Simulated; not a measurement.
# Charge state −1 of Zr_Be in BeH2 (Ibam), part 2 of 3

How does the lattice of BeH2 (Ibam) respond to Zr_Be at charge −1, and which states lie at the filling edge? The model is a cell of 72 host atoms with 1 Be taken out and 1 Zr put in.

Plane-wave PAW DFT, PBEsol; relaxation and single points of a defect supercell at fixed charge in a uniform background.

So far: The structure; Relaxing the atoms, PBEsol.

## Step 3: Single point

Level of this step: plane-wave PAW DFT, PBEsol; single point of a charged defect supercell on the structure relaxed with PBEsol; PAW set soft_1.

This run also reports how far each state near the gap is spread, and the spin density at the nuclei.

qm1_M1.point/input.yaml reads:

```yaml
crystal:
  checkpoint: "../qm1_M1.relax.run"
  host: checkpoint
total_charge: -1
basis:
  ecutwfc: 420
  xc_grid: 2
hamiltonian:
  xc: pbesol
  pseudopotentials: { kind: paw, paw: { folder: soft_1 }, xc_functional: pbe }
kpoints:
  mp_grid: { grid: [1, 1, 1] }
magnetization:
  spin_polarized: true
  initial_magnetization: 1
  spin_locking: { lock_magnetization: hard }
scf:
  occupations: { method: fixed }
  max_iter: 80
output:
  forces: true
  eigenvalues: true
  charged_corrections:
    epsilon: [3.63, 3.74, 3.59]
    static_epsilon: [4.37, 5.16, 5.26]
    defect_position: [0.125, 0.625, 0.875]
  eigenstates: { localisation: true }
  populations: true
  efg: {}
  band_densities: [{ bands: [v1, v1] }, { bands: [c1, c1] }]
  write_density: true
  write_potential: true
  volumetric_format: npy
  elf: true
checkpoint:
  read: "../qm1_M1.relax.run"
  write: "../qm1_M1.point.run"
  compress: false
  write_wavefunctions: false
  write_every: 100000
```

Launch:

```console
$ dft run input.yaml --threads 4 --pin off --max-ram 15073MiB --backend cpu --events-out ev --progress --plain --runs-dir out
```

Numbers of over 12 decimals in the logs are rounded to 6 here.

The program printed:

```text
[...]
crystal.checkpoint: the structure is that of <dir>, a `relax` run, at its step 7: its result, under pbesol at a charge of -1 e; 72 atoms read, 0 with a starting moment; crystal.structure_sha256 for this input is
Zr: output.efg is read without spin–orbit coupling, which moves field gradients at and beside such atoms by some per cent and up to a factor of two; PAW files take it under magnetization.noncollinear and magnetization.spin_orbit
[...]
Crystal: 72 atoms, lattice volume = 527.078 Å³
Basis set: ecut = 420 eV, 10297 PW (Γ), exchange–correlation on 160×120×144 points (8 copies of the dense FFT grid, shifted against one another)
Bands: 126, of which v1, the nominal top of the filled ones, is band 54 counted from 1 (53 counted from 0)
Symmetry: 1 space group operations
[...]
k-points: 1
[...]
Stability of the state it starts from, as read at its close in the collinear treatment: not read negative (Ritz values of 1 − χ₀K, real part plus size of imaginary part, from 1.0 to 1.2, by its mixing steps under no symmetry); [...]
Starting moments: Σ|m| = 1 μB on 72 of 72 sites; this step starts from the density that it was given
[...]
SCF iter   1: F=—  HF=-6954.304557 eV  |F-HF|=—  |Δ(HF+E_count)|=         —  Δρ=2.74e-7 (↑2.74e-7 ↓2.74e-7)  dr2=2.49e-9  dr2_m=3.28e-11  M=1.000 μB ∫|m|=1.141 μB  β_m=0.30  ethr=7.34e-12  ⟨swp⟩=4.0  Hψ=529  notcnv=0
[...]
SCF iter   2: F=-6954.304557 eV  HF=-6954.304557 eV  |F-HF|=7.68e-10  |Δ(HF+E_count)|=  4.65e-10  Δρ=2.05e-7 (↑2.05e-7 ↓2.02e-7)  dr2=1.16e-9  dr2_m=2.06e-11  M=1.000 μB ∫|m|=1.141 μB  ethr=2.33e-12  ⟨swp⟩=5.5  Hψ=663  notcnv=0
SCF 1 converged in 2 iterations: F = -6954.304557 eV  dr2 = 1.16e-9
[...]
SCF converged after 2 iterations
[...]
Magnetization: 1.0000 μB (54.0000 up, 53.0000 down)
Absolute magnetization: 1.1431 μB (∫|ρ↑−ρ↓|, with the PAW one-centre terms)
[...]
Per-site moments (μB) at R_I (Å): [(0.000630903, 0.588860), (0.00123616, 0.592175), (0.000631914, 0.588895), [... 69 left out ...]
Free energy (F): -6954.304557 eV
[...]
Internal energy: -6954.304557 eV  (E = F + TS)
E sigma→0 (E₀):  -6954.304557 eV
Fermi energy:    3.524912 (↑ 3.524912, ↓ 3.181046) eV
[...]
--- Forces (eV/Å), atoms counted from 1 ---
  atom   1  Be    -0.00146611    -0.00020455     0.00180210
  atom   2  Be    -0.00277245     0.00051143    -0.00606560
  [... 2 atoms left out ...]
  atom   5  Zr     0.00428976     0.00286855    -0.01226350
  [... 14 atoms left out ...]
  atom  20  Be     0.00868514     0.00327266     0.00224792
  [... 7 atoms left out ...]
  atom  28  H      0.00529113    -0.00606098     0.00304034
  [... 4 atoms left out ...]
  atom  33  H     -0.00265250    -0.00394902    -0.00188201
  [... 3 atoms left out ...]
  atom  37  H      0.00196598     0.00451348     0.00141196
  [... 6 atoms left out ...]
  atom  44  H     -0.00130093    -0.00030964     0.00123547
  [... 1 atom left out ...]
  atom  46  H      0.00014657     0.00137287     0.00193081
  [... 2 atoms left out ...]
  atom  49  H      0.00160179     0.00062693    -0.00075460
  [... 3 atoms left out ...]
  atom  53  H     -0.00052061    -0.00140684    -0.00001618
  [... 11 atoms left out ...]
  atom  65  H     -0.00405601     0.00083644     0.00339885
  [... 7 atoms left out ...]
  max |Σ_I F_I| component: 7.30e-6 eV/Å
--- PAW observables at the nuclei: V_zz in 10²¹ V/m², potentials from the cell's mean, atoms counted from 1 ---
  [... 8 lines on atoms farther from the defect left out ...]
  atom   5  Zr V_zz =    +4.632661   η = 0.9523   by run symmetry: allowed
            electrostatic potential = -5916.591450 V   contact ρ = 507887.607791 e/Å³   contact ρ_s (e/Å³): all electrons -0.256191, valence +0.129960
  [... 28 lines on atoms farther from the defect left out ...]
  atom  20  Be V_zz =    -0.382596   η = 0.5772   by run symmetry: allowed
[...]
atom  28  H  V_zz =    +0.789292   η = 0.9319   by run symmetry: allowed
[...]
atom  33  H  V_zz =    +0.791285   η = 0.9353   by run symmetry: allowed
[...]
atom  37  H  V_zz =    +0.757344   η = 0.9980   by run symmetry: allowed
[...]
atom  44  H  V_zz =    +0.853961   η = 0.7766   by run symmetry: allowed
[...]
atom  46  H  V_zz =    +0.847504   η = 0.7910   by run symmetry: allowed
[...]
atom  49  H  V_zz =    +0.890032   η = 0.7383   by run symmetry: allowed
[...]
atom  53  H  V_zz =    +0.882979   η = 0.7462   by run symmetry: allowed
[...]
atom  65  H  V_zz =    +0.760032   η = 0.9919   by run symmetry: allowed
[...]
F Makov-Payne    = n/a  (the rows are of the electrons' constant alone; dft place-levels tells what screens the charge)
[...]
--- Band table (eV) ---
[...]
--- Löwdin populations: 72 sites ---
  site symbol       q [e]    m [muB]
     0     Be      0.5832     0.0002
     1     Be      0.5916     0.0013
  [... 2 atoms left out ...]
     4     Zr     12.1670     0.8786
  [... 14 atoms left out ...]
    19     Be      0.5693     0.0002
  [... 7 atoms left out ...]
    27      H      1.3992    -0.0088
  [... 4 atoms left out ...]
    32      H      1.3992    -0.0089
  [... 3 atoms left out ...]
    36      H      1.3960    -0.0089
  [... 6 atoms left out ...]
    43      H      1.5205     0.0014
  [... 1 atom left out ...]
    45      H      1.5195     0.0015
  [... 2 atoms left out ...]
    48      H      1.5258     0.0016
  [... 3 atoms left out ...]
    52      H      1.5248     0.0014
  [... 11 atoms left out ...]
    64      H      1.3973    -0.0088
  [... 7 atoms left out ...]
  spilling = 0.058982 (of n_electrons = 107.000000)
--- Band densities, each state counted as filled ---
  window                                       electrons  max residual (eV)  cut levels
  bands: [v1, v1]                    1.000000 + 1.000000             6.3e-6           0
  bands: [c1, c1]                    1.000000 + 1.000000             2.2e-5           0
```

Wall time 8.4 s (4 threads of Arm Neoverse V1, shared host); peak memory 0.85 GiB; 30 s of CPU time.

From eigenstates.tsv, first k-point; energies on the run's zero. The participation number counts the atoms that a state is spread over, of 72; bands count from 0.

| spin | band | energy (eV) | occupation | participation | largest share on | share |
| --- | --- | --- | --- | --- | --- | --- |
| down | 47 | -0.796 | 1.00 | 37.9 | H71 | 0.05 |
| down | 48 | -0.727 | 1.00 | 25.3 | H37 | 0.08 |
| down | 49 | -0.428 | 1.00 | 28.2 | H28 | 0.08 |
| down | 50 | -0.307 | 1.00 | 21.1 | H65 | 0.10 |
| down | 51 | -0.211 | 1.00 | 36.8 | H34 | 0.05 |
| down | 52 | 3.181 | 1.00 | 11.5 | Zr5 | 0.26 |
| down | 53 | 4.305 | 0.00 | 9.7 | Zr5 | 0.29 |
| down | 54 | 4.556 | 0.00 | 21.2 | Zr5 | 0.18 |
| down | 55 | 4.763 | 0.00 | 38.1 | Zr5 | 0.11 |
| down | 56 | 4.887 | 0.00 | 64.0 | Zr5 | 0.03 |
| down | 57 | 4.918 | 0.00 | 23.8 | Zr5 | 0.17 |
| up | 48 | -0.766 | 1.00 | 26.8 | H37 | 0.08 |
| up | 49 | -0.461 | 1.00 | 29.5 | H28 | 0.08 |
| up | 50 | -0.349 | 1.00 | 22.1 | H65 | 0.10 |
| up | 51 | -0.237 | 1.00 | 38.1 | H34 | 0.05 |
| up | 52 | 3.022 | 1.00 | 9.7 | Zr5 | 0.29 |
| up | 53 | 3.525 | 1.00 | 6.0 | Zr5 | 0.38 |
| up | 54 | 4.459 | 0.00 | 19.3 | Zr5 | 0.19 |
| up | 55 | 4.677 | 0.00 | 32.8 | Zr5 | 0.13 |
| up | 56 | 4.793 | 0.00 | 19.8 | Zr5 | 0.19 |
| up | 57 | 4.843 | 0.00 | 65.3 | Zr5 | 0.02 |
| up | 58 | 5.135 | 0.00 | 60.4 | Be7 | 0.03 |

Under PBEsol at the zone centre alone, the highest filled state is spin up, spread over 6 of 72 atoms, and the lowest empty one, 0.78 eV above it, is spin down, spread over 10 of 72 atoms.

Löwdin populations of the atoms near the centre, and their excess over far atoms of the same element, which can also hold differences between inequivalent host sites (the log counts sites from 0):

| atom | distance from the centre (Å) | electrons | excess |
| --- | --- | --- | --- |
| Zr5 | 0.03 | 12.167 | - |
| H28 | 1.91 | 1.399 | -0.197 |
| H33 | 1.92 | 1.399 | -0.197 |
| H37 | 1.94 | 1.396 | -0.200 |
| H65 | 1.94 | 1.397 | -0.199 |
| H44 | 2.38 | 1.521 | -0.075 |
| H46 | 2.38 | 1.520 | -0.076 |
| H53 | 2.40 | 1.525 | -0.071 |

The largest moments in the atoms' spheres: Zr5 0.20, H58 0.00, H62 0.00, H32 0.00, H69 0.00, H33 0.00 μB.

Contact couplings A = (2/3) μ0 ge μB gN μN ρs / (2S h), for each element's most abundant magnetic isotope:

| atom | isotope | distance from the centre (Å) | contact spin density (e/Å³) | A (MHz) |
| --- | --- | --- | --- | --- |
| H33 | 1H | 1.92 | -0.0283 | -18.8 |
| H28 | 1H | 1.91 | -0.0283 | -18.7 |
| H37 | 1H | 1.94 | -0.0276 | -18.3 |
| H65 | 1H | 1.94 | -0.0274 | -18.1 |
| Zr5 | 91Zr | 0.03 | -0.256 | 15.8 |
| H58 | 1H | 3.60 | 0.0137 | 9.1 |
| H62 | 1H | 3.58 | 0.0135 | 9.0 |
| H32 | 1H | 3.59 | 0.0134 | 8.9 |
| H69 | 1H | 3.58 | 0.0132 | 8.8 |
| Be2 | 9Be | 3.86 | 0.0748 | -7.0 |

Spin density in the ac plane at fractional y = 0.625, through the centre, with atoms of Be and Zr and H within 0.45 Å of it.

Ten even steps from '0' (-0.01 e/Å³) to '9' (0.17 e/Å³), each cell a mean:
```
122376321000000000000000000000000
012379632100000000000000000000000
223335532100000000000000000000011
237943211100000000000000000000001
124982220000000000000000000000000
012453111000000000000000000000000
001122101000000000000000000000000
000111100000000000000000000000000
000001100000000000000000000000000
000000000000000000000000000000000
000000000000000000000000000000000
000000000000000000000000000000000
000000000000000000000000000000000
000000000000000000000000000000000
000000000000000000000000000000000
000000000000000000000000000000000
000000000000000000000000000000000
000000000000000000000000000000000
000000000000000000000000000000000
000000000000000000000000000000000
000000000000000000000000000000000
000110000000000000000000000000000
001111100000000000000000000000000
110332210000000000000000000000000
```
Columns run along a (11.6 Å), rows up along c (9.6 Å). Atoms in or near the plane, at fractional coordinates: Be at (0.13, 0.37), Zr at (0.13, 0.88), Be at (0.40, 0.27), Be at (0.83, 0.00), H at (0.73, 0.16), H at (0.30, 0.59), H at (0.00, 0.59), H at (0.50, 0.09).

Valence density in the ac plane at fractional y = 0.625, through the centre, with atoms of Be and Zr and H within 0.45 Å of it. It is the smooth field of the valence electrons, not physical close to the nuclei.

Values in e/Å³, 13 rows by 16 columns, each cell a mean:
```
1.2 3.0 1.4 0.2 0.1 0.1 0.1 0.1 0.1 0.1 0.1 0.0 0.1 0.2 0.2 0.3
0.5 3.1 3.8 1.1 0.2 0.3 0.2 0.1 0.1 0.0 0.0 0.1 0.1 0.1 0.2 0.3
0.1 0.7 2.5 1.9 0.3 0.4 0.4 0.1 0.1 0.1 0.0 0.1 0.1 0.1 0.1 0.2
0.1 0.1 0.3 0.6 0.3 0.2 0.3 0.2 0.1 0.1 0.1 0.0 0.1 0.1 0.1 0.2
0.3 0.1 0.1 0.4 0.6 0.2 0.1 0.1 0.0 0.0 0.0 0.0 0.1 0.1 0.1 0.4
1.0 0.3 0.0 0.1 0.6 0.4 0.1 0.0 0.0 0.0 0.0 0.0 0.1 0.1 0.1 0.3
0.4 0.4 0.1 0.1 0.1 0.2 0.1 0.1 0.0 0.0 0.1 0.1 0.1 0.4 0.3 0.1
0.2 0.2 0.2 0.2 0.1 0.2 0.1 0.1 0.1 0.0 0.1 0.1 0.1 0.2 0.4 0.2
0.2 0.3 0.2 0.3 0.3 0.2 0.2 0.1 0.0 0.1 0.1 0.0 0.0 0.1 0.2 0.2
0.1 0.2 0.2 0.2 0.3 0.2 0.1 0.2 0.1 0.1 0.2 0.1 0.0 0.1 0.2 0.2
0.1 0.1 0.1 0.1 0.1 0.1 0.2 0.4 0.2 0.1 0.2 0.6 0.2 0.1 0.1 0.2
0.1 0.1 0.0 0.0 0.1 0.1 0.1 0.5 0.7 0.1 0.1 0.3 0.4 0.2 0.1 0.1
0.4 0.3 0.1 0.1 0.1 0.1 0.1 0.1 0.5 0.2 0.0 0.1 0.2 0.2 0.2 0.2
```
Columns run along a (11.6 Å), rows up along c (9.6 Å). Atoms in or near the plane, at fractional coordinates: Be at (0.13, 0.37), Zr at (0.13, 0.88), Be at (0.40, 0.27), Be at (0.83, 0.00), H at (0.73, 0.16), H at (0.30, 0.59), H at (0.00, 0.59), H at (0.50, 0.09).

Electrostatic potential energy in the ac plane at fractional y = 0.625, through the centre, with atoms of Be and Zr and H within 0.45 Å of it. With pseudopotentials it is smooth inside the atoms' cores, unlike the true potential.

Ten even steps from '0' (-36 eV) to '9' (6 eV), each cell a mean:
```
510037999999999999999999986201688
610002689888999999999999998742478
840000168888899999999999999987788
973000037887789999999999999998889
998400016888788999999999999999999
999863126899888999999999999998899
999998767899999999999999999998889
999999988899999999999999999999888
799999986799999999999999999999987
369999997579999999999999999999996
547999999878999999999999999999998
877899999988899999999999999889999
875689999999899999999999999877899
873137999988999999999999999876689
884002689877889999999999999986568
887400478853368999999999999998667
899853478862015899999999999999877
899987778985102689999999999999988
999999989998522589999978999999999
999999999999876689999975799999999
999999999999998768999997689999999
899999999999999844899999866799999
878999999999999984699999862258998
644689999999999999899999973005898
```
Columns run along a (11.6 Å; values clipped at the 3rd and 97th percentile), rows up along c (9.6 Å). Atoms in or near the plane, at fractional coordinates: Be at (0.13, 0.37), Zr at (0.13, 0.88), Be at (0.40, 0.27), Be at (0.83, 0.00), H at (0.73, 0.16), H at (0.30, 0.59), H at (0.00, 0.59), H at (0.50, 0.09).

(Continued in part 3 of 3.)

[Logs are printed without paths, hosts, clocks, repeated set-up lines and the standing remarks that a program may print on its own settings, such as how far it seeks lower states.]

[Hosts, paths, dates, database ids (printed as entryN), source tags and the programs' standing remarks are cut or masked in the printed files.]

[A defect's name tells the site on which it was built; relaxed atoms can leave that site.]

[For some hosts the program warned that the k-mesh of the response run may be too coarse for force constants and the static dielectric constant; such warnings are not shown here.]
